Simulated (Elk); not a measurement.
**How all numerical settings together moves the magnetism of NaCrO2**

One start of NaCrO2 is run at each rung of all numerical settings together.

Method: PBE with U = 3.70 eV, J = 0.90 eV on Cr d; all-electron APW+lo, Dirac cores, scalar-relativistic bands, in Elk 11.2.3 (patched build).

**1. Starting point**

Symmetry: R-3m, No. 166, trigonal system. Conventional cell: a = 2.991 Å, b = 2.991 Å, c = 15.762 Å, α = 90.00°, β = 90.00°, γ = 120.00°. Nearest to Na lie 6 O at 2.34 Å. Nearest to Cr lie 6 O at 2.02 Å. O has 3 Cr at 2.02 Å and 3 Na at 2.34 Å nearest. Farther neighbours and most contacts between anions are not listed.

The cell comes from a database of computed structures and need not be the stable phase.

**2. Rung 1 (rgkmax 5, mesh 4×4×4), start ferro +**

Several settings change at once from rung to rung, from a quick look to a careful run; the headings and inputs name them.

The last three numbers of an atom's line are a seed field in its sphere. It points against the wanted moment and shrinks by the factor reducebf each loop.

Contents of elk.in:

```
tasks
  0

xctype
  20

rgkmax
  5.0

nempty
  4

swidth
  0.003

reducebf
  0.6

epsengy
  1e-05

maxscl
  100

lmaxi
  2

lmaxapw
  6

lmaxo
  4

gmaxvr
  10.0

spinpol
  .true.

sppath
  './'

avec
  2.82590058829 1.63153446523 9.92882967680
  -2.82590058829 1.63153446523 9.92882967680
  0.00000000000 -3.26306893064 9.92882967680

atoms
  3
  'Na.in'
  1
  0.5000000000 0.5000000000 0.5000000000   0.000000 0.000000 0.000000
  'Cr.in'
  1
  0.0000000000 0.0000000000 0.0000000000   0.000000 0.000000 -0.300000
  'O.in'
  2
  0.2671962800 0.2671962800 0.2671962800   0.000000 0.000000 0.000000
  0.7328037200 0.7328037200 0.7328037200   0.000000 0.000000 0.000000

ngridk
  4 4 4

dft+u
  1 1
  2 2 0.135972 0.033074
```

Run with:

```bash
> OMP_NUM_THREADS=4 elk
```

Numbers of over 12 decimals in the logs are rounded to 6 here.

Log:

```text
Warning(init1): few empty states an atom for a second variation :    4.000000000
 they are its basis, with spin, DFT+U, afieldc (12 by default), in Hartree-Fock and RDMFT; 30 and more for pressures
Warning(gndstate): forces or DFT+U at lmaxo under 8 : 4
  [figures from our tests cut]: type lmaxo 8 and lmaxapw 10

--- INFO.OUT ---
┌─────────────────────────┐
│ Elk code version 11.2.3 │
└─────────────────────────┘

All units are atomic (Hartree, Bohr, etc.)

┌─────────────────────────────────────────────────┐
│ Ground-state run starting from atomic densities │
└─────────────────────────────────────────────────┘

Lattice vectors :
   2.825900588       1.631534465       9.928829677
  -2.825900588       1.631534465       9.928829677
   0.000000000      -3.263068931       9.928829677

Species : 1 (Na)
 parameters loaded from : Na.in
 name : sodium
 nuclear charge    :   -11.00000000
 electronic charge :    11.00000000
 atomic mass :    41907.78703
 muffin-tin radius :    2.200000000
 number of radial points in muffin-tin :    793
 inner part over the whole radius :   0.9883648912E-02
 number on inner part of muffin-tin    :    551
 approximate nuclear radius :   0.5574345702E-04
 number of mesh points to nuclear radius :    238
 atomic positions (lattice), magnetic fields (Cartesian) :
  1 :   0.00000000  0.00000000  0.00000000    0.00000000  0.00000000  0.00000000

Species : 2 (Cr)
 parameters loaded from : Cr.in
 name : chromium
 nuclear charge    :   -24.00000000
 electronic charge :    24.00000000
 atomic mass :    94783.09202
 muffin-tin radius :    2.149499754
 number of radial points in muffin-tin :    993
 inner part over the whole radius :   0.9872269194E-02
 number on inner part of muffin-tin    :    697
 approximate nuclear radius :   0.6987106690E-04
 number of mesh points to nuclear radius :    331
 atomic positions (lattice), magnetic fields (Cartesian) :
  1 :   0.50000000  0.50000000  0.50000000    0.00000000  0.00000000 -0.30000000

Species : 3 (O)
 parameters loaded from : O.in
 name : oxygen
 nuclear charge    :   -8.000000000
 electronic charge :    8.000000000
 atomic mass :    29165.12205
 muffin-tin radius :    1.612124816
 number of radial points in muffin-tin :    593
 inner part over the whole radius :   0.9810080820E-02
 number on inner part of muffin-tin    :    406
 approximate nuclear radius :   0.5115538663E-04
 number of mesh points to nuclear radius :    174
 atomic positions (lattice), magnetic fields (Cartesian) :
  1 :  -0.23280372 -0.23280372 -0.23280372    0.00000000  0.00000000  0.00000000
  2 :   0.23280372  0.23280372  0.23280372    0.00000000  0.00000000  0.00000000

Total number of atoms per unit cell :    4
Total muffin-tin volume :    121.3035588
 ratio of muffin-tin to unit cell volume :   0.4416427435

Spin treatment :
 spin-polarised
 global magnetic field (Cartesian) :    0.000000000       0.000000000       0.000000000
 collinear magnetisation in z-direction

Number of Bravais lattice symmetries :   12
Number of crystal symmetries         :   12
Crystal has inversion symmetry
Real symmetric eigensolver will be used

k-point grid :      4     4     4
k-point offset :    0.000000000       0.000000000       0.000000000
k-point set is reduced with full crystal symmetry group
Total number of k-points :       13

Muffin-tin radius times maximum |G+k| :    5.000000000
 using average radius
Maximum |G+k| for APW functions       :    2.640700000
Maximum (1/2)|G+k|²                   :    3.486648244
Maximum |G| for potential and density :    10.00000000
Constant for pseudocharge density :    6
 order of it for each species :   11  11  11
 order of it for pair densities of each species (exact exchange by exxq0 0: 11) :    5   5   3
Radial integration step length :    1

G-vector grid sizes :     35    35    35
Number of G-vectors :     4597

Maximum angular momentum used for
 APW functions            :    6
 outer part of muffin-tin :    4
 inner part of muffin-tin :    2

Number of empty states         :     16
Total number of valence states :     68
Total number of core states    :     16

Third-order local-orbitals added for an l without core states : T
Total number of local-orbitals :     50

Exchange-correlation functional :     20     0     0
 Perdew-Burke-Ernzerhof, Phys. Rev. Lett. 77, 3865 (1996)
 gradient requirement :    1
 generalised gradient approximation (GGA)

DFT+U calculation
 fully localised limit (FLL)
 see Phys. Rev. B 52, R5467 (1995)
 species : 2 (Cr), l = 2, U =   0.13597200, J =   0.03307400

Smearing type :    3
 Fermi-Dirac
Smearing width :   0.3000000000E-02
Effective electronic temperature (K) :    947.3250744

Mixing type :    3
 Broyden mixing, J. Phys. A: Math. Gen. 17, L317 (1984)

Kohn-Sham potential initialised from atomic data

┌──────────────────────────────┐
│ Self-consistent loop started │
└──────────────────────────────┘

┌─────────────────┐
│ Loop number : 1 │
└─────────────────┘

Energies :
 Fermi                       :     0.253015
 sum of occupied eigenvalues :     -773.96042397232
 electron kinetic            :      1372.1009465644
 core electron kinetic       :      1192.5710978391
 Coulomb                     :     -2655.3984507392
 Coulomb potential           :     -2051.7056646857
 nuclear-nuclear             :     -240.05186159573
 electron-nuclear            :     -2788.6564329709
 Hartree                     :      373.30984382747
 Madelung                    :     -1629.5456183963
 xc potential                :     -94.272243885614
 xc effective B-field        :    -0.85208346528169E-01
 external B-field            :      0.000000
 exchange                    :     -78.112656504672
 correlation                 :     -2.017815
 DFT+U                       :     0.75793989270081E-01
 electron entropic           :    -0.23717551338944E-02
 total energy                :     -1363.3545532326
 (external B-field energy excluded from total)

Density of states at Fermi energy :    84.99579987
 (states/Hartree/unit cell)

Estimated indirect band gap :   0.1243326236E-02
 from k-point 6 to k-point 5
Estimated direct band gap   :   0.8736116840E-02
 at k-point 7

Charges :
 core                        :    16.00000000
 valence                     :    35.00000000
 interstitial                :    4.513216671
 muffin-tins (core leakage)
  species : 1 (Na)
   atom 1                    :    10.11507101     ( -0.9715865490E-07)
  species : 2 (Cr)
   atom 1                    :    21.02592927     ( -0.2167507773E-06)
  species : 3 (O)
   atom 1                    :    7.672891524     ( -0.1786628108E-06)
   atom 2                    :    7.672891524     ( -0.1786628108E-06)
 total in muffin-tins        :    46.48678333
 total calculated charge     :    50.99197204
 total charge                :    51.00000000
 error                       :   0.8027963110E-02

Moments :
 interstitial                :   0.3203948138
 muffin-tins
  species : 1 (Na)
   atom 1                    :   0.3424794033E-02
  species : 2 (Cr)
   atom 1                    :    1.794748326
  species : 3 (O)
   atom 1                    :   0.3588560362E-01
   atom 2                    :   0.3588560362E-01
 total in muffin-tins        :    1.869944328
 total moment                :    2.190339141

[... earlier loops left out ...]

┌──────────────────┐
│ Loop number : 24 │
└──────────────────┘

Energies :
 Fermi                       :     0.225149
 sum of occupied eigenvalues :     -772.43465728537
 electron kinetic            :      1376.0545276734
 core electron kinetic       :      1192.1483821436
 Coulomb                     :     -2659.5191908976
 Coulomb potential           :     -2044.4771325759
 nuclear-nuclear             :     -240.05186159573
 electron-nuclear            :     -2804.1303257751
 Hartree                     :      384.66299647319
 Madelung                    :     -1637.2806246097
 xc potential                :     -103.83101079643
 xc effective B-field        :    -0.181042
 external B-field            :      0.000000
 exchange                    :     -78.357760297643
 correlation                 :     -2.024956
 DFT+U                       :     0.142312
 electron entropic           :    -0.12395928334002E-09
 total energy                :     -1363.7050676015
 (external B-field energy excluded from total)

Density of states at Fermi energy :   0.6729914314E-06
 (states/Hartree/unit cell)

Estimated indirect band gap :   0.1111520736
 from k-point 9 to k-point 7
Estimated direct band gap   :   0.1151396762
 at k-point 9

Charges :
 core                        :    16.00000000
 valence                     :    35.00000000
 interstitial                :    4.507085244
 muffin-tins (core leakage)
  species : 1 (Na)
   atom 1                    :    10.13126397     ( -0.9715865579E-07)
  species : 2 (Cr)
   atom 1                    :    22.07342485     ( -0.2167773747E-06)
  species : 3 (O)
   atom 1                    :    7.144112967     ( -0.1761900510E-06)
   atom 2                    :    7.144112967     ( -0.1761900510E-06)
 total in muffin-tins        :    46.49291476
 total calculated charge     :    50.99245594
 total charge                :    51.00000000
 error                       :   0.7544055846E-02

Moments :
 interstitial                :   0.2624086815
 muffin-tins
  species : 1 (Na)
   atom 1                    :  -0.3571812928E-03
  species : 2 (Cr)
   atom 1                    :    2.699919179
  species : 3 (O)
   atom 1                    :   0.1890251419E-01
   atom 2                    :   0.1890251419E-01
 total in muffin-tins        :    2.737367026
 total moment                :    2.999775708

┌──────────────────────────────┐
│ Self-consistent loop stopped │
└──────────────────────────────┘

Warning : forces or DFT+U at lmaxo under 8 : 4

Wrote STATE.OUT
```

The job ended after 22 s (4 threads of Arm Neoverse V1, shared host; peak memory 0.12 GiB).

Spin moment in the muffin-tin sphere by atom:

| atom | spin moment in the muffin-tin sphere (μB) |
| --- | --- |
| Na1 | 0.00 |
| Cr2 | 2.70 |
| O3 | 0.02 |
| O4 | 0.02 |

Read from the output:

| Property | Result |
| --- | --- |
| magnetization | 3.000 μB |
| final state | ferromagnetic |

After 24 cycles the largest moment stands at 2.70 μB.

**3. Rung 2 (rgkmax 6, mesh 6×6×6), start ferro +**

elk.in, as its differences from that of step 2:

```diff
@@ -7,6 +7,6 @@
 rgkmax
-  5.0
+  6.0
 
 nempty
-  4
+  6
 
@@ -31,6 +31,6 @@
 lmaxo
-  4
+  6
 
 gmaxvr
-  10.0
+  12.0
 
@@ -61,3 +61,3 @@
 ngridk
-  4 4 4
+  6 6 6
```

Run with:

```bash
> OMP_NUM_THREADS=4 elk
```

Log:

```text
Warning(init1): few empty states an atom for a second variation :    6.000000000
 they are its basis, with spin, DFT+U, afieldc (12 by default), in Hartree-Fock and RDMFT; 30 and more for pressures
Warning(gndstate): forces or DFT+U at lmaxo under 8 : 6
  [figures from our tests cut]: type lmaxo 8 and lmaxapw 10

--- INFO.OUT ---
┌─────────────────────────┐
│ Elk code version 11.2.3 │
└─────────────────────────┘

All units are atomic (Hartree, Bohr, etc.)

┌─────────────────────────────────────────────────┐
│ Ground-state run starting from atomic densities │
└─────────────────────────────────────────────────┘

Lattice vectors :
   2.825900588       1.631534465       9.928829677
  -2.825900588       1.631534465       9.928829677
   0.000000000      -3.263068931       9.928829677

Species : 1 (Na)
 muffin-tin radius :    2.200000000
 atomic positions (lattice), magnetic fields (Cartesian) :
  1 :   0.00000000  0.00000000  0.00000000    0.00000000  0.00000000  0.00000000

Species : 2 (Cr)
 muffin-tin radius :    2.149499754
 atomic positions (lattice), magnetic fields (Cartesian) :
  1 :   0.50000000  0.50000000  0.50000000    0.00000000  0.00000000 -0.30000000

Species : 3 (O)
 muffin-tin radius :    1.612124816
 atomic positions (lattice), magnetic fields (Cartesian) :
  1 :  -0.23280372 -0.23280372 -0.23280372    0.00000000  0.00000000  0.00000000
  2 :   0.23280372  0.23280372  0.23280372    0.00000000  0.00000000  0.00000000

Total number of atoms per unit cell :    4
Total muffin-tin volume :    121.3035588
 ratio of muffin-tin to unit cell volume :   0.4416427435

Spin treatment :
 spin-polarised
 global magnetic field (Cartesian) :    0.000000000       0.000000000       0.000000000
 collinear magnetisation in z-direction

[...]
electron-nuclear            :     -2804.4406362228
 Hartree                     :      384.97846980584
 Madelung                    :     -1637.8431177603
 xc potential                :     -103.87369352381
 xc effective B-field        :    -0.186017
 external B-field            :      0.000000
 exchange                    :     -78.403200540469
 correlation                 :     -2.021736
 DFT+U                       :     0.146034
 electron entropic           :    -0.22359188801847E-10
 total energy                :     -1363.8765415498
 (external B-field energy excluded from total)

Density of states at Fermi energy :   0.1127943540E-06
 (states/Hartree/unit cell)

Estimated indirect band gap :   0.1182315119
 from k-point 28 to k-point 13
Estimated direct band gap   :   0.1297637441
 at k-point 28

Charges :
 core                        :    16.00000000
 valence                     :    35.00000000
 interstitial                :    4.316067701
 muffin-tins (core leakage)
  species : 1 (Na)
   atom 1                    :    10.14081364     ( -0.9715865579E-07)
  species : 2 (Cr)
   atom 1                    :    22.11088640     ( -0.2167765860E-06)
  species : 3 (O)
   atom 1                    :    7.216116127     ( -0.1758134038E-06)
   atom 2                    :    7.216116127     ( -0.1758134038E-06)
 total in muffin-tins        :    46.68393230
 total calculated charge     :    50.99750711
 total charge                :    51.00000000
 error                       :   0.2492887509E-02

Moments :
 interstitial                :   0.2300268358
 muffin-tins
  species : 1 (Na)
   atom 1                    :   0.8514409136E-04
  species : 2 (Cr)
   atom 1                    :    2.712015008
  species : 3 (O)
   atom 1                    :   0.2882046672E-01
   atom 2                    :   0.2882046672E-01
 total in muffin-tins        :    2.769741085
 total moment                :    2.999767921

┌──────────────────────────────┐
│ Self-consistent loop stopped │
└──────────────────────────────┘

Warning : forces or DFT+U at lmaxo under 8 : 6

Wrote STATE.OUT
```

Wall time 78 s (4 threads); peak memory 0.19 GiB; 4.9 min of CPU time.

Spin moment in the muffin-tin sphere by atom:

| atom | spin moment in the muffin-tin sphere (μB) |
| --- | --- |
| Na1 | 0.00 |
| Cr2 | 2.71 |
| O3 | 0.03 |
| O4 | 0.03 |

Numbers from this step:

```
magnetization : 3.000 μB
final state   : ferromagnetic
```

The largest moment moves by +0.01 μB from rung 1, at 4.6 times its CPU time.

**4. Rung 3 (rgkmax 7, mesh 8×8×8), start ferro +**

elk.in, as its differences from that of step 3:

```diff
@@ -7,6 +7,6 @@
 rgkmax
-  6.0
+  7.0
 
 nempty
-  6
+  10
 
@@ -28,3 +28,3 @@
 lmaxapw
-  6
+  8
 
@@ -61,3 +61,3 @@
 ngridk
-  6 6 6
+  8 8 8
```

Run with:

```bash
> OMP_NUM_THREADS=4 elk
```

Log:

```text
Warning(init1): few empty states an atom for a second variation :    10.00000000
 they are its basis, with spin, DFT+U, afieldc (12 by default), in Hartree-Fock and RDMFT; 30 and more for pressures
Warning(gndstate): forces or DFT+U at lmaxo under 8 : 6
  [figures from our tests cut]: type lmaxo 8 and lmaxapw 10

--- INFO.OUT ---
┌─────────────────────────┐
│ Elk code version 11.2.3 │
└─────────────────────────┘

All units are atomic (Hartree, Bohr, etc.)

┌─────────────────────────────────────────────────┐
[...]
error                       :   0.2737636098E-02

Moments :
 interstitial                :   0.2180013240
 muffin-tins
  species : 1 (Na)
   atom 1                    :  -0.1769740056E-03
  species : 2 (Cr)
   atom 1                    :    2.720810040
  species : 3 (O)
   atom 1                    :   0.3058308623E-01
   atom 2                    :   0.3058308623E-01
 total in muffin-tins        :    2.781799239
 total moment                :    2.999800563

┌──────────────────────────────┐
│ Self-consistent loop stopped │
└──────────────────────────────┘

Warning : forces or DFT+U at lmaxo under 8 : 6

Wrote STATE.OUT

[key lines of the parts left out:]
total energy                :     -1363.9163652021
```

Wall time 3.5 min (4 threads); peak memory 0.2 GiB; 13 min of CPU time.

Read from the output:

```
magnetization  : 3.000 μB
final state    : ferromagnetic
largest moment : 2.721 μB
```

The largest moment moves by +0.01 μB from rung 2, at 2.7 times its CPU time.

**5. Rung 4 (rgkmax 8, mesh 10×10×10), start ferro +**

elk.in, as its differences from that of step 4:

```diff
@@ -7,6 +7,6 @@
 rgkmax
-  7.0
+  8.0
 
 nempty
-  10
+  16
 
@@ -28,9 +28,9 @@
 lmaxapw
+  10
+
+lmaxo
   8
 
-lmaxo
-  6
-
 gmaxvr
-  12.0
+  16.0
 
@@ -61,3 +61,3 @@
 ngridk
-  8 8 8
+  10 10 10
```

Run with:

```bash
> OMP_NUM_THREADS=4 elk
```

Log:

```text
┌─────────────────────────┐
│ Elk code version 11.2.3 │
└─────────────────────────┘

All units are atomic (Hartree, Bohr, etc.)

┌─────────────────────────────────────────────────┐
│ Ground-state run starting from atomic densities │
└─────────────────────────────────────────────────┘

Lattice vectors :
   2.825900588       1.631534465       9.928829677
  -2.825900588       1.631534465       9.928829677
   0.000000000      -3.263068931       9.928829677

Species : 1 (Na)
 muffin-tin radius :    2.200000000
[...]
total charge                :    51.00000000
 error                       :   0.3504998596E-03

Moments :
 interstitial                :   0.2093824124
 muffin-tins
  species : 1 (Na)
   atom 1                    :   0.1616962941E-03
  species : 2 (Cr)
   atom 1                    :    2.725913621
  species : 3 (O)
   atom 1                    :   0.3226860787E-01
   atom 2                    :   0.3226860787E-01
 total in muffin-tins        :    2.790612533
 total moment                :    2.999994946

┌──────────────────────────────┐
│ Self-consistent loop stopped │
└──────────────────────────────┘

Wrote STATE.OUT

[key lines of the parts left out:]
total energy                :     -1363.9256998038
```

Wall time 17 min (4 threads); peak memory 0.46 GiB; 68 min of CPU time.

Read from the output:

```
magnetization  : 3.000 μB
final state    : ferromagnetic
largest moment : 2.726 μB
```

The largest moment moves by +0.01 μB from rung 3, at 5.2 times its CPU time.

**6. Side by side**

Ladder, by row:

| rung | rgkmax | mesh | empty states an atom | state from the first start | moment, first (μB) | CPU time (s) |
| --- | --- | --- | --- | --- | --- | --- |
| 1 | 5 | 4x4x4 | 4 | ferromagnetic | 2.7 | 63.13 |
| 2 | 6 | 6x6x6 | 6 | ferromagnetic | 2.712 | 293.2 |
| 3 | 7 | 8x8x8 | 10 | ferromagnetic | 2.721 | 785.2 |
| 4 | 8 | 10x10x10 | 16 | ferromagnetic | 2.726 | 4067 |

**7. Results**

* range of the moment in the table, first start: 2.70 to 2.73 μB
* range of CPU time: 63 s to 68 min
* first rung from which all stay within 0.03 μB of the last: 1

What this shows: From rung 1 on the result stays within 0.026 μB of the last rung, inside the margin of 0.03 μB set for it, at 1.6 % of the last rung's cost. Only the parallel start was run, so no other order was compared. With a GGA and lmaxo under 10 this build's totals carry angular errors that reach some ten meV an atom in oxides, so smaller differences are in doubt.

[Logs and program files are shortened in this print: banners, set-up blocks, solver, clock and traceback lines can be left out without a mark of their own.]

[Logs are printed without paths, hosts, clocks, repeated set-up lines and the standing remarks that a program may print on its own settings, such as how far it seeks lower states.]

[Hosts, paths, dates, database ids (printed as entryN), source tags and the programs' standing remarks are cut or masked in the printed files.]

[Where a cell is said to come from a database of computed structures, the database is the Materials Project.]
